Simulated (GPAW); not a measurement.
The F K edge of atom 3 in KAgF3 (Cmmm), with 2 Ag at 2.08 Å (linear, site symmetry mmm), was computed in 2 ways: excited-electron core hole (neutral cell) and no core hole. Program and functional: GPAW, PBE, Gaussian full width 0.9 eV up to 4 eV, rising linearly to 3.5 eV at 25 eV; cells of 5 and 10 atoms (the run without a hole in the smaller).

Each run is counted from its own lowest empty level or Fermi level and scaled to a mean of 1 over its first 20 eV.

| E (eV) | run 1 | run 2 |
| --- | --- | --- |
| -2.0 | 0.00 | 0.00 |
| -1.5 | 0.00 | 0.00 |
| -1.0 | 0.01 | 0.01 |
| -0.5 | 0.29 | 0.20 |
| 0.0 | 1.58 | 0.59 |
| 0.5 | 2.15 | 0.34 |
| 1.0 | 0.85 | 0.04 |
| 1.5 | 0.09 | 0.01 |
| 2.0 | 0.00 | 0.03 |
| 2.5 | 0.00 | 0.09 |
| 3.0 | 0.03 | 0.19 |
| 3.5 | 0.09 | 0.27 |
| 4.0 | 0.17 | 0.56 |
| 4.5 | 0.31 | 1.01 |
| 5.0 | 0.54 | 1.47 |
| 5.5 | 0.72 | 1.82 |
| 6.0 | 0.99 | 2.13 |
| 6.5 | 1.20 | 2.16 |
| 7.0 | 1.33 | 1.91 |
| 7.5 | 1.52 | 1.68 |
| 8.0 | 1.75 | 1.56 |
| 8.5 | 2.02 | 1.50 |
| 9.0 | 2.13 | 1.43 |
| 9.5 | 1.91 | 1.30 |
| 10.0 | 1.57 | 1.11 |
| 10.5 | 1.36 | 0.96 |
| 11.0 | 1.28 | 0.93 |
| 11.5 | 1.23 | 0.94 |
| 12.0 | 1.24 | 0.89 |
| 12.5 | 1.27 | 0.77 |
| 13.0 | 1.24 | 0.63 |
| 13.5 | 1.11 | 0.53 |
| 14.0 | 0.91 | 0.50 |
| 14.5 | 0.72 | 0.56 |
| 15.0 | 0.58 | 0.72 |
| 15.5 | 0.52 | 0.95 |
| 16.0 | 0.54 | 1.21 |
| 16.5 | 0.64 | 1.42 |
| 17.0 | 0.79 | 1.54 |
| 17.5 | 0.97 | 1.55 |
| 18.0 | 1.13 | 1.44 |
| 18.5 | 1.24 | 1.25 |
| 19.0 | 1.26 | 1.04 |
| 19.5 | 1.20 | 0.84 |
| 20.0 | 1.07 | 0.70 |
| 20.5 | 0.91 | 0.62 |
| 21.0 | 0.76 | 0.59 |
| 21.5 | 0.63 | 0.62 |
| 22.0 | 0.55 | 0.70 |
| 22.5 | 0.52 | 0.80 |
| 23.0 | 0.53 | 0.93 |
| 23.5 | 0.57 | 1.06 |
| 24.0 | 0.64 | 1.20 |
| 24.5 | 0.72 | 1.31 |
| 25.0 | 0.81 | 1.40 |
| 25.5 | 0.89 | 1.46 |
| 26.0 | 0.96 | 1.48 |
| 26.5 | 1.02 | 1.48 |
| 27.0 | 1.05 | 1.46 |
| 27.5 | 1.07 | 1.45 |
| 28.0 | 1.08 | 1.45 |
| 28.5 | 1.08 | 1.46 |
| 29.0 | 1.09 | 1.50 |
| 29.5 | 1.11 | 1.54 |
| 30.0 | 1.13 | 1.58 |
| 30.5 | 1.17 | 1.61 |
| 31.0 | 1.20 | 1.62 |
| 31.5 | 1.24 | 1.62 |
| 32.0 | 1.27 | 1.59 |

Which run is which?

Run 1: no core hole (area from −2 to 6 eV 3.7, main maxima 0.4 eV (2.24), 8.9 eV (2.13), 12.6 eV (1.27) and 18.9 eV (1.26)). Run 2: excited-electron core hole (neutral cell) (area from −2 to 6 eV 3.8, main maxima 0.1 eV (0.60), 6.3 eV (2.20) and 17.3 eV (1.56)). With each curve scaled to its own mean, the area from −2 to 6 eV with the hole is 3.8 against 3.7, and the centre of weight from −1 to 20 eV moves by +0.4 eV (first and strongest maxima below 20 eV: 0.4 eV (2.24), 8.9 eV (2.13) and 12.6 eV (1.27) without the hole, 0.1 eV (0.60), 6.3 eV (2.20) and 17.3 eV (1.56) with it); the shape changes all the same, by 53 % r.m.s.

What the underlying runs cost (GPAW, PBE, KAgF3, cutoff 500 eV), all on 4 MPI ranks of Intel Xeon Platinum 8488C (Sapphire Rapids), shared host:

| run | atoms | k-mesh | spectrum's k-mesh | empty bands | core hole | wall time |
| --- | --- | --- | --- | --- | --- | --- |
| SCF | 5 | 6×6×6 | – | – | – | 15 s |
| core-level spectrum | 5 | 8×8×8 | 5×5×6 | 51 | – | 33 s |
| core-level spectrum | 10 | 4×4×4 | 5×5×5 | 99 | XCH | 66 s |

[Hosts, paths, dates, database ids (printed as entryN), source tags and the programs' standing remarks are cut or masked in the printed files.]

[Lists of maxima count a maximum above −3 eV only where it reaches 4 % of the highest in the window and stands out from its surroundings by 2 % of it (1.5 % where it reaches 55 %); shoulders and weaker maxima are passed over, and of the rest the first, up to two pre-edge ones and the few strongest are named.]
